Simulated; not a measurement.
## The substitutional impurity Lu_Ta in LiTaF6 (R-3) at charge −2

How does the lattice of LiTaF6 (R-3) respond to Lu_Ta at charge −2, and which states lie at the filling edge? The model is a cell of 64 host atoms with 1 Ta taken out and 1 Lu put in.

Calculated with an electronic-structure code; plane-wave PAW DFT, PBEsol; relaxation and single points of a defect supercell at fixed charge in a uniform background.

In doubt: warnings of the run leave room for a lower electronic state, so energies may not be the lowest and differences between runs may mislead.

## (1) Set-up

The cell holds 64 atoms: 8 Li, 7 Ta, 48 F and 1 Lu. Its edges and angles: a = 11.134 Å, b = 11.134 Å, c = 11.134 Å, α = 60.0°, β = 60.0°, γ = 60.0°. It derives from LiTaF6 (space group R-3). Nearest the centre at fractional (0.500, 0.500, 0.500): Lu58 at 0.00 Å, F13 at 1.91 Å, F19 at 1.91 Å, F36 at 1.91 Å, F56 at 1.91 Å, F46 at 1.91 Å, F31 at 1.91 Å, Li9 at 3.94 Å. The cell carries charge −2.

Known beforehand: the electronic dielectric constant, 2.05, and the static one, 6.02, from a response run on this crystal (DFPT, PBEsol) at that run's own cell.

The cell's shortest repeat is 11.1 Å.

## (2) Geometry, PBEsol

Each atom starts 0.05 Å or so off its site in a random direction: a symmetric start keeps its symmetry, and would miss off-centre moves and Jahn–Teller distortions. Forces are taken at one point at (¼, ¼, ¼). The cell holds 2 electrons more than the neutral one, with a uniform background that keeps it neutral on the whole.

A first try with fixed occupations did not converge (80 cycles in all, 66 s). This run has a Fermi–Dirac width of 0.01 eV.

The input, qm2.relax_smeared/input.yaml:

```yaml
crystal:
  lattice:
    - [5.56337654, 3.21201698, 9.09339948]
    - [-5.56337654, 3.21201698, 9.09339948]
    - [0.0, -6.42403385, 9.09339952]
  atoms:
    - { symbol: Li, position: [0.25, 0.25, 0.25] }
    - { symbol: Ta, position: [0.0, 0.0, 0.0] }
    - { symbol: F, position: [0.37582076, 0.12111146, 0.38199118] }
    - { symbol: F, position: [0.12111146, 0.38199118, 0.37582076] }
    - { symbol: F, position: [0.38199118, 0.37582076, 0.12111146] }
    - { symbol: F, position: [0.12417924, 0.37888854, 0.11800882] }
    - { symbol: F, position: [0.37888854, 0.11800882, 0.12417924] }
    - { symbol: F, position: [0.11800882, 0.12417924, 0.37888854] }
    - { symbol: Li, position: [0.25, 0.25, 0.75] }
    - { symbol: Ta, position: [0.0, 0.0, 0.5] }
    - { symbol: F, position: [0.37582076, 0.12111146, 0.88199118] }
    - { symbol: F, position: [0.12111146, 0.38199118, 0.87582076] }
    - { symbol: F, position: [0.38199118, 0.37582076, 0.62111146] }
    - { symbol: F, position: [0.12417924, 0.37888854, 0.61800882] }
    - { symbol: F, position: [0.37888854, 0.11800882, 0.62417924] }
    - { symbol: F, position: [0.11800882, 0.12417924, 0.87888854] }
    - { symbol: Li, position: [0.25, 0.75, 0.25] }
    - { symbol: Ta, position: [0.0, 0.5, 0.0] }
    - { symbol: F, position: [0.37582076, 0.62111146, 0.38199118] }
    - { symbol: F, position: [0.12111146, 0.88199118, 0.37582076] }
    - { symbol: F, position: [0.38199118, 0.87582076, 0.12111146] }
    - { symbol: F, position: [0.12417924, 0.87888854, 0.11800882] }
    - { symbol: F, position: [0.37888854, 0.61800882, 0.12417924] }
    - { symbol: F, position: [0.11800882, 0.62417924, 0.37888854] }
    - { symbol: Li, position: [0.25, 0.75, 0.75] }
    - { symbol: Ta, position: [0.0, 0.5, 0.5] }
    - { symbol: F, position: [0.37582076, 0.62111146, 0.88199118] }
    - { symbol: F, position: [0.12111146, 0.88199118, 0.87582076] }
    - { symbol: F, position: [0.38199118, 0.87582076, 0.62111146] }
    - { symbol: F, position: [0.12417924, 0.87888854, 0.61800882] }
    - { symbol: F, position: [0.37888854, 0.61800882, 0.62417924] }
    - { symbol: F, position: [0.11800882, 0.62417924, 0.87888854] }
    - { symbol: Li, position: [0.75, 0.25, 0.25] }
    - { symbol: Ta, position: [0.5, 0.0, 0.0] }
    - { symbol: F, position: [0.87582076, 0.12111146, 0.38199118] }
    - { symbol: F, position: [0.62111146, 0.38199118, 0.37582076] }
    - { symbol: F, position: [0.88199118, 0.37582076, 0.12111146] }
    - { symbol: F, position: [0.62417924, 0.37888854, 0.11800882] }
    - { symbol: F, position: [0.87888854, 0.11800882, 0.12417924] }
    - { symbol: F, position: [0.61800882, 0.12417924, 0.37888854] }
    - { symbol: Li, position: [0.75, 0.25, 0.75] }
    - { symbol: Ta, position: [0.5, 0.0, 0.5] }
    - { symbol: F, position: [0.87582076, 0.12111146, 0.88199118] }
    - { symbol: F, position: [0.62111146, 0.38199118, 0.87582076] }
    - { symbol: F, position: [0.88199118, 0.37582076, 0.62111146] }
    - { symbol: F, position: [0.62417924, 0.37888854, 0.61800882] }
    - { symbol: F, position: [0.87888854, 0.11800882, 0.62417924] }
    - { symbol: F, position: [0.61800882, 0.12417924, 0.87888854] }
    - { symbol: Li, position: [0.75, 0.75, 0.25] }
    - { symbol: Ta, position: [0.5, 0.5, 0.0] }
    - { symbol: F, position: [0.87582076, 0.62111146, 0.38199118] }
    - { symbol: F, position: [0.62111146, 0.88199118, 0.37582076] }
    - { symbol: F, position: [0.88199118, 0.87582076, 0.12111146] }
    - { symbol: F, position: [0.62417924, 0.87888854, 0.11800882] }
    - { symbol: F, position: [0.87888854, 0.61800882, 0.12417924] }
    - { symbol: F, position: [0.61800882, 0.62417924, 0.37888854] }
    - { symbol: Li, position: [0.75, 0.75, 0.75] }
    - { symbol: Lu, position: [0.5, 0.5, 0.5] }
    - { symbol: F, position: [0.87582076, 0.62111146, 0.88199118] }
    - { symbol: F, position: [0.62111146, 0.88199118, 0.87582076] }
    - { symbol: F, position: [0.88199118, 0.87582076, 0.62111146] }
    - { symbol: F, position: [0.62417924, 0.87888854, 0.61800882] }
    - { symbol: F, position: [0.87888854, 0.61800882, 0.62417924] }
    - { symbol: F, position: [0.61800882, 0.62417924, 0.87888854] }
  host:
    repeats: [2, 2, 2]
    atoms:
      - { symbol: Li, position: [0.5, 0.5, 0.5] }
      - { symbol: Ta, position: [0.0, 0.0, 0.0] }
      # ... 6 more atoms of the perfect host
total_charge: -2
basis:
  ecutwfc: 420
  xc_grid: 2
hamiltonian:
  xc: pbesol
kpoints:
  mp_grid: { grid: [1, 1, 1], shift: [0.25, 0.25, 0.25] }
scf:
  occupations: { method: fermi_dirac, width: 0.01 }
  max_iter: 80
output:
  forces: true
  charged_corrections:
    epsilon: 2.05
    static_epsilon: 6.02
    defect_position: [0.5, 0.5, 0.5]
relax:
  f_tol: 0.02
  max_steps: 80
  random_displacement: { amplitude: 0.05, seed: 4512 }
checkpoint:
  write: "../qm2.relax_smeared.run"
  compress: false
  write_wavefunctions: true
  write_every: 100000
```

Started as:

```sh
$ dft run input.yaml --threads 4 --pin off --max-ram 7536MiB --backend cpu --events-out ev --progress --plain --runs-dir out
```

Numbers of over 12 decimals in the logs are rounded to 6 here.

Log:

```text
[... repeated set-up lines and file paths are left out, and long positions are rounded to six places ...]
Engine: dft, aarch64-unknown-linux-gnu
Pseudopotentials: kind: paw
Pseudopotential: Li, paw, valence charge 3, recommended cutoff 420 eV (normal), Li.paw
Pseudopotential: Ta, paw, valence charge 13, recommended cutoff 420 eV (normal), Ta.paw
Pseudopotential: F, paw, valence charge 7, recommended cutoff 420 eV (normal), F.paw
Pseudopotential: Lu, paw, valence charge 25, recommended cutoff 420 eV (normal), Lu.paw
Functional definition: PBEsol
  exchange = pbesol_x
  correlation = pbesol_c
Crystal: 64 atoms, lattice volume = 974.976 Å³
Basis set: ecut = 420 eV, 19063 PW (Γ), exchange–correlation on 150×150×150 points (8 copies of the dense FFT grid, shifted against one another)
Bands: 303, of which v1, the nominal top of the filled ones, is band 239 counted from 1 (238 counted from 0)
Symmetry: 1 space group operations
k-points: 1
Non-local potential: Li, projectors of the file, l = 0: 3, l = 1: 2, l = 2: 1
Non-local potential: Ta, projectors of the file, l = 0: 3, l = 1: 2, l = 2: 2, l = 3: 1
Non-local potential: F, projectors of the file, l = 0: 2, l = 1: 2, l = 2: 1
Non-local potential: Lu, projectors of the file, l = 0: 3, l = 1: 2, l = 2: 2, l = 3: 3
PAW form: soft (Blöchl's): semilocal exchange-correlation on the pseudo side does not see the compensation charge
PAW frozen core: Ta, regenerated for the run's functional, and the local potential with it (the file was generated under x = pbe(κ = 0.804, μ = 0.219515), c = pbe(β = 0.066725))
PAW frozen core: F, regenerated for the run's functional, and the local potential with it (the file was generated under x = pbe(κ = 0.804, μ = 0.219515), c = pbe(β = 0.066725))
PAW frozen core: Lu, regenerated for the run's functional, and the local potential with it (the file was generated under x = pbe(κ = 0.804, μ = 0.219515), c = pbe(β = 0.066725))
PAW one-centre angular grid: Li, 110 points (default); XC on 64 Gauss nodes
PAW one-centre angular grid: Ta, 590 points (default); XC on 64 Gauss nodes
PAW one-centre angular grid: F, 110 points (default); XC on 64 Gauss nodes
PAW one-centre angular grid: Lu, 590 points (default); XC on 64 Gauss nodes
Initial density: superposition of atomic densities (neutral atoms scaled as one to the charged cell's electrons: chi_scale 0, normalization atom), corrected by the library's trained network
Initial wavefunctions: pseudopotential atomic-orbital guess
Functional: x = pbesol(κ = 0.804, μ = 0.123457), c = pbesol(β = 0.046)
SCF iter   1: F=—  HF=-123364.874614 eV  |F-HF|=—  |Δ(HF+E_count)|=         —  Δρ=2.32e-2  dr2=4.32e0  ethr=1.77e-3  ⟨swp⟩=5.0  Hψ=1089  notcnv=0  defer=22
preconditioner: auto → Resta (q_TF=auto, 2.423 Å⁻¹)  ε∞=3.4  [insulator: Δε(μ)=0.649 eV  Ē_g=15.475 eV  σ=0.010 eV  W_gap=1.00  n_scr=258 (ndim 8)  ℏωp=23.9 eV  f_vac=0.289  D(μ)=0.00/eV (n_scr^D=0)  ε∞_Penn≈3.4]
SCF iter   2: F=—  HF=-123366.539022 eV  |F-HF|=—  |Δ(HF+E_count)|=    1.66e0  Δρ=1.93e-1  dr2=5.25e2  ethr=9.04e-4  ⟨swp⟩=3.0  Hψ=511  notcnv=0  defer=53  recentre
SCF iter   3: F=—  HF=-123364.465069 eV  |F-HF|=—  |Δ(HF+E_count)|=    2.07e0  Δρ=1.73e-2  dr2=2.92e0  ethr=9.04e-4  ⟨swp⟩=2.0  Hψ=462  notcnv=0  defer=46
SCF iter   4: F=—  HF=-123364.202267 eV  |F-HF|=—  |Δ(HF+E_count)|=   2.63e-1  Δρ=1.32e-2  dr2=2.16e0  ethr=6.11e-4  ⟨swp⟩=1.0  Hψ=349  notcnv=0  defer=46
SCF iter   5: F=—  HF=-123363.835339 eV  |F-HF|=—  |Δ(HF+E_count)|=   3.67e-1  Δρ=7.89e-3  dr2=1.27e0  ethr=4.53e-4  ⟨swp⟩=3.0  Hψ=839  notcnv=0  defer=53
SCF iter   6: F=—  HF=-123363.687400 eV  |F-HF|=—  |Δ(HF+E_count)|=   1.48e-1  Δρ=8.30e-3  dr2=1.00e0  ethr=2.65e-4  ⟨swp⟩=5.0  Hψ=499  notcnv=0  defer=53
SCF iter   7: F=—  HF=-123363.628245 eV  |F-HF|=—  |Δ(HF+E_count)|=   5.92e-2  Δρ=7.77e-3  dr2=8.57e-1  ethr=2.10e-4  ⟨swp⟩=1.0  Hψ=349  notcnv=0  defer=53
SCF iter   8: F=—  HF=-123363.567886 eV  |F-HF|=—  |Δ(HF+E_count)|=   6.04e-2  Δρ=6.90e-3  dr2=7.01e-1  ethr=1.79e-4  ⟨swp⟩=1.0  Hψ=249  notcnv=0  defer=53
SCF iter   9: F=—  HF=-123363.530413 eV  |F-HF|=—  |Δ(HF+E_count)|=   3.75e-2  Δρ=6.43e-3  dr2=6.22e-1  ethr=1.47e-4  ⟨swp⟩=2.0  Hψ=350  notcnv=0  defer=53
SCF iter  10: F=—  HF=-123363.425340 eV  |F-HF|=—  |Δ(HF+E_count)|=   1.05e-1  Δρ=2.64e-3  dr2=1.88e-1  ethr=1.30e-4  ⟨swp⟩=4.0  Hψ=497  notcnv=0  defer=53
SCF iter  11: F=—  HF=-123367.300061 eV  |F-HF|=—  |Δ(HF+E_count)|=    3.87e0  Δρ=3.09e-1  dr2=1.27e3  ethr=3.93e-5  ⟨swp⟩=3.0  Hψ=615  notcnv=0  defer=43  recentre
SCF iter  12: F=—  HF=-123363.462367 eV  |F-HF|=—  |Δ(HF+E_count)|=    3.84e0  Δρ=5.41e-3  dr2=4.64e-1  ethr=3.93e-5  ⟨swp⟩=3.0  Hψ=602  notcnv=0  defer=43
SCF iter  13: F=—  HF=-123363.416077 eV  |F-HF|=—  |Δ(HF+E_count)|=   4.63e-2  Δρ=4.99e-3  dr2=3.48e-1  ethr=3.93e-5  ⟨swp⟩=3.0  Hψ=363  notcnv=0  defer=43
SCF iter  14: F=—  HF=-123363.416978 eV  |F-HF|=—  |Δ(HF+E_count)|=   9.00e-4  Δρ=5.11e-3  dr2=3.43e-1  ethr=3.93e-5  ⟨swp⟩=1.0  Hψ=250  notcnv=0  defer=43
SCF iter  15: F=—  HF=-123363.435134 eV  |F-HF|=—  |Δ(HF+E_count)|=   1.82e-2  Δρ=5.48e-3  dr2=4.02e-1  ethr=3.93e-5  ⟨swp⟩=2.0  Hψ=252  notcnv=0  defer=43
SCF iter  16: F=—  HF=-123363.429870 eV  |F-HF|=—  |Δ(HF+E_count)|=   5.26e-3  Δρ=5.40e-3  dr2=3.87e-1  ethr=3.93e-5  ⟨swp⟩=1.0  Hψ=250  notcnv=0  defer=43
SCF iter  17: F=—  HF=-123363.426946 eV  |F-HF|=—  |Δ(HF+E_count)|=   2.92e-3  Δρ=5.34e-3  dr2=3.79e-1  ethr=3.93e-5  ⟨swp⟩=1.0  Hψ=250  notcnv=0  defer=43
SCF iter  18: F=—  HF=-123363.423676 eV  |F-HF|=—  |Δ(HF+E_count)|=   3.27e-3  Δρ=5.26e-3  dr2=3.68e-1  ethr=3.93e-5  ⟨swp⟩=1.0  Hψ=250  notcnv=0  defer=43
SCF iter  19: F=—  HF=-123363.418839 eV  |F-HF|=—  |Δ(HF+E_count)|=   4.84e-3  Δρ=5.11e-3  dr2=3.49e-1  ethr=3.93e-5  ⟨swp⟩=1.0  Hψ=349  notcnv=0  defer=43
SCF iter  20: F=—  HF=-123363.410414 eV  |F-HF|=—  |Δ(HF+E_count)|=   8.42e-3  Δρ=4.23e-3  dr2=2.35e-1  ethr=3.93e-5  ⟨swp⟩=1.0  Hψ=256  notcnv=0  defer=43
SCF iter  21: F=—  HF=-123363.398220 eV  |F-HF|=—  |Δ(HF+E_count)|=   1.22e-2  Δρ=1.85e-3  dr2=4.46e-2  ethr=3.93e-5  ⟨swp⟩=2.0  Hψ=264  notcnv=0  defer=43
SCF iter  22: F=—  HF=-123363.430754 eV  |F-HF|=—  |Δ(HF+E_count)|=   3.25e-2  Δρ=5.09e-3  dr2=3.75e-1  ethr=9.34e-6  ⟨swp⟩=3.0  Hψ=594  notcnv=0  defer=44  recentre
SCF iter  23: F=—  HF=-123363.411336 eV  |F-HF|=—  |Δ(HF+E_count)|=   1.94e-2  Δρ=4.50e-3  dr2=2.95e-1  ethr=9.34e-6  ⟨swp⟩=2.0  Hψ=286  notcnv=0  defer=44
SCF iter  24: F=—  HF=-123363.483309 eV  |F-HF|=—  |Δ(HF+E_count)|=   7.20e-2  Δρ=9.11e-2  dr2=1.16e2  ethr=9.34e-6  ⟨swp⟩=3.0  Hψ=300  notcnv=0  defer=44  recentre
[...]
relax step   1: F+E_penalty+E_count = -123363.39515451 eV  Δ(F+E_penalty+E_count) = +0.000e0 eV  max|allowed force component| = 5.363e0 eV/Å  Δτ_max = 0.0000 Å  (46 SCF iters, dr2 threshold 1.00e-5 eV, accepted)
[... the SCF cycles and remarks between the steps are left out from here to the last step ...]
relax step   2: F+E_penalty+E_count = -123367.88876129 eV  Δ(F+E_penalty+E_count) = -4.494e0 eV  max|allowed force component| = 1.516e0 eV/Å  Δτ_max = 0.1802 Å  (7 SCF iters, dr2 threshold 1.00e-4 eV, accepted)
relax step   3: F+E_penalty+E_count = -123368.61944965 eV  Δ(F+E_penalty+E_count) = -7.307e-1 eV  max|allowed force component| = 3.108e-1 eV/Å  Δτ_max = 0.0929 Å  (7 SCF iters, dr2 threshold 1.00e-4 eV, accepted)
relax step   4: F+E_penalty+E_count = -123368.74128795 eV  Δ(F+E_penalty+E_count) = -1.218e-1 eV  max|allowed force component| = 1.336e-1 eV/Å  Δτ_max = 0.2000 Å  (8 SCF iters, dr2 threshold 6.04e-6 eV, accepted)
relax step   5: F+E_penalty+E_count = -123368.87945635 eV  Δ(F+E_penalty+E_count) = -1.382e-1 eV  max|allowed force component| = 6.479e-2 eV/Å  Δτ_max = 0.2000 Å  (9 SCF iters, dr2 threshold 1.12e-6 eV, accepted)
relax step   6: F+E_penalty+E_count = -123368.92980100 eV  Δ(F+E_penalty+E_count) = -5.034e-2 eV  max|allowed force component| = 8.742e-2 eV/Å  Δτ_max = 0.1947 Å  (9 SCF iters, dr2 threshold 7.75e-7 eV, accepted)
relax step   7: F+E_penalty+E_count = -123368.94641508 eV  Δ(F+E_penalty+E_count) = -1.661e-2 eV  max|allowed force component| = 2.442e-2 eV/Å  Δτ_max = 0.0739 Å  (7 SCF iters, dr2 threshold 1.80e-6 eV, accepted)
relax step   8: F+E_penalty+E_count = -123368.94900349 eV  Δ(F+E_penalty+E_count) = -2.588e-3 eV  max|allowed force component| = 2.850e-3 eV/Å  Δτ_max = 0.0344 Å  (7 SCF iters, accepted)
relax step   9: F+E_penalty+E_count = -123368.94960348 eV  Δ(F+E_penalty+E_count) = -6.000e-4 eV  max|allowed force component| = 2.063e-2 eV/Å  Δτ_max = 0.0374 Å  (9 SCF iters, accepted)
relax step  10: F+E_penalty+E_count = -123368.94952900 eV  Δ(F+E_penalty+E_count) = +7.449e-5 eV  max|allowed force component| = 3.325e-2 eV/Å  Δτ_max = 0.0089 Å  (7 SCF iters, rejected (line search))
SCF iter   1: F=—  HF=-123368.949423 eV  |F-HF|=—  |Δ(HF+E_count)|=         —  Δρ=6.67e-4  dr2=3.28e-3  ethr=6.45e-6  ⟨swp⟩=4.0  Hψ=697  notcnv=0  defer=43
SCF iter   2: F=—  HF=-123368.948426 eV  |F-HF|=—  |Δ(HF+E_count)|=   9.97e-4  Δρ=1.71e-4  dr2=1.67e-4  ethr=6.86e-7  ⟨swp⟩=2.0  Hψ=581  notcnv=0  defer=43
SCF iter   3: F=—  HF=-123368.948400 eV  |F-HF|=—  |Δ(HF+E_count)|=   2.51e-5  Δρ=9.72e-5  dr2=2.89e-5  ethr=3.49e-8  ⟨swp⟩=2.0  Hψ=492  notcnv=0  defer=43
SCF iter   4: F=—  HF=-123368.949841 eV  |F-HF|=—  |Δ(HF+E_count)|=   1.44e-3  Δρ=8.98e-5  dr2=4.32e-5  ethr=6.05e-9  ⟨swp⟩=2.0  Hψ=492  notcnv=0  defer=43
SCF iter   5: F=—  HF=-123368.949833 eV  |F-HF|=—  |Δ(HF+E_count)|=   8.88e-6  Δρ=1.33e-5  dr2=1.19e-6  ethr=6.05e-9  ⟨swp⟩=2.0  Hψ=492  notcnv=0  defer=43
SCF iter   6: F=—  HF=-123368.949832 eV  |F-HF|=—  |Δ(HF+E_count)|=   7.33e-8  Δρ=6.21e-6  dr2=2.81e-7  ethr=2.50e-10  ⟨swp⟩=2.0  Hψ=492  notcnv=0  defer=43
SCF iter   7: F=-123368.949832 eV  HF=-123368.949832 eV  |F-HF|=4.06e-9  |Δ(HF+E_count)|=   4.38e-8  Δρ=1.20e-6  dr2=1.87e-8  ethr=2.09e-11  ⟨swp⟩=4.0  Hψ=1010  notcnv=0
SCF 11 converged in 7 iterations: F = -123368.949832 eV  dr2 = 1.87e-8
relax step  11: F+E_penalty+E_count = -123368.94983245 eV  Δ(F+E_penalty+E_count) = -2.290e-4 eV  max|allowed force component| = 7.372e-3 eV/Å  Δτ_max = 0.0043 Å  (7 SCF iters, accepted)
NSCF: frozen V_eff on 1 k-points
the band table was solved once a step of the walk had ended and its energy, with any forces and stress, was formed, with the checks that follow a solve (1170 applications of the Hamiltonian). They found nothing against the state; [...]
SCF converged after 7 iterations
Free energy (F): -123368.949832 eV
Harris-Foulkes:  -123368.949832 eV  (|F-HF|=4.06e-9)
Internal energy: -123368.949832 eV  (E = F + TS)
E sigma→0 (E₀):  -123368.949832 eV
Fermi energy:    3.649252 eV
--- Per-component energies (eV) ---
  E_band       = -5853.890845
  E_kinetic    = 13013.449174
  E_local      = -54834.305344  (includes V_loc(G=0)·N_el)
  E_nonlocal   = 3982.546623
  E_hartree    = 21169.760027
  E_xc         = -5581.477902
  E_vxc        = -6642.171933  (∫ρ·V_xc dr)
  E_paw        = -74619.549533  (= ΣΔE_a)
  E_vpaw       = -3713.030812  (= ΣTr[D̂ρ^β])
  E_aug_tail   = 0.098916  (compensation charges beyond the density's cutoff)
  E_ewald      = -26504.196733
  E_core_change = 4.724940  (= ΣΔE_core)
  E_smearing   = -0.000000  (= −TS)
  E_closure    = -0.000000  (closes the sum)
  E_deformation_potential = -19.869212  (in the stress; not in F)
  Σ components = -123368.949832   (vs F -123368.949832, Δ=0.00e0)
--- Forces (eV/Å), atoms counted from 1 ---
  atom   1  Li    -0.00049844     0.00056615    -0.00053080
  atom   2  Ta    -0.00029835    -0.00005852     0.00063099
  [... 10 atoms left out ...]
  atom  13  F      0.00090221    -0.00566751    -0.00387155
  [... 5 atoms left out ...]
  atom  19  F     -0.00577782     0.00243835    -0.00737417
  [... 5 atoms left out ...]
  atom  25  Li    -0.00022128     0.00054396    -0.00123876
  [... 5 atoms left out ...]
  atom  31  F     -0.00126086    -0.00227607     0.00681329
  [... 4 atoms left out ...]
  atom  36  F      0.00298976     0.00245600    -0.00652185
  [... 4 atoms left out ...]
  atom  41  Li     0.00004433     0.00152139    -0.00167451
  [... 4 atoms left out ...]
  atom  46  F      0.00343556    -0.00155460     0.00584330
  [... 2 atoms left out ...]
  atom  49  Li    -0.00076586     0.00035160    -0.00128846
  [... 6 atoms left out ...]
  atom  56  F     -0.00033767     0.00481794     0.00511650
  [... 1 atom left out ...]
  atom  58  Lu    -0.00136066     0.00015089    -0.00170191
  [... 6 atoms left out ...]
  max |Σ_I F_I| component: 1.26e-4 eV/Å
--- Charged-cell corrections in eV (Makov–Payne, q = -2.000 e, ε = 6.020) ---
  F (periodic)     = -123368.949832  (uncorrected; the corrections below are reported, never added to it)
  E_corr1          = +1.393457  (monopole, q²α_M/2εL)
  F Makov-Payne    = -123367.556375  (F + E_corr1; no measured alignment; for a localised charge, not one spread in a band: unchecked)
  no potential alignment in this run, which stands beside a crystal: run the host's input off dft write-host-input, and read the two finished runs by dft place-levels (neither reads a slab, a wire or a sheet, whose cell leaves a vacuum)
--- Band table (eV) ---
  k-point 0: bands = ["-67.3247", "-67.3241", "-67.3203", "-67.3115", [... 295 left out ...] "12.6670", "12.6679", "12.7626", "12.8472"]
--- Relaxed structure (11 steps of the walk, 10 accepted, 0 SCFs on fresh bases) ---
  F+E_penalty+E_count = -123368.94983245 eV   max|allowed force component| = 7.372e-3 eV/Å
  atoms:
    - { symbol: Li, position: [0.249860, 0.249882, 0.250046] }
    - { symbol: Ta, position: [-0.000160, -8.939571452036976e-5, 3.375262336961371e-5] }
    [... 10 atoms left out ...]
    - { symbol: F, position: [0.419703, 0.320010, 0.626053] }
    [... 5 atoms left out ...]
    - { symbol: F, position: [0.320293, 0.626609, 0.419373] }
    [... 5 atoms left out ...]
    - { symbol: Li, position: [0.264019, 0.732534, 0.739978] }
    [... 5 atoms left out ...]
    - { symbol: F, position: [0.372815, 0.580036, 0.680113] }
    [... 4 atoms left out ...]
    - { symbol: F, position: [0.626988, 0.419927, 0.319891] }
    [... 4 atoms left out ...]
    - { symbol: Li, position: [0.739919, 0.263975, 0.732896] }
    [... 4 atoms left out ...]
    - { symbol: F, position: [0.679600, 0.373280, 0.580673] }
    [... 2 atoms left out ...]
    - { symbol: Li, position: [0.732608, 0.739866, 0.264160] }
    [... 6 atoms left out ...]
    - { symbol: F, position: [0.580169, 0.679933, 0.373837] }
    [... 1 atom left out ...]
    - { symbol: Lu, position: [0.499953, 0.499962, 0.500014] }
    [... 6 atoms left out ...]
```

Run time: 4 min. Hardware: 4 threads of Arm Neoverse V2, shared host; peak memory 2.2 GiB.

(Continued in part 2 of 2.)

[Logs are printed without paths, hosts, clocks, repeated set-up lines and the standing remarks that a program may print on its own settings, such as how far it seeks lower states.]

[Hosts, paths, dates, database ids (printed as entryN), source tags and the programs' standing remarks are cut or masked in the printed files.]

[A defect's name tells the site on which it was built; relaxed atoms can leave that site.]

[For some hosts the program warned that the k-mesh of the response run may be too coarse for force constants and the static dielectric constant; such warnings are not shown here.]
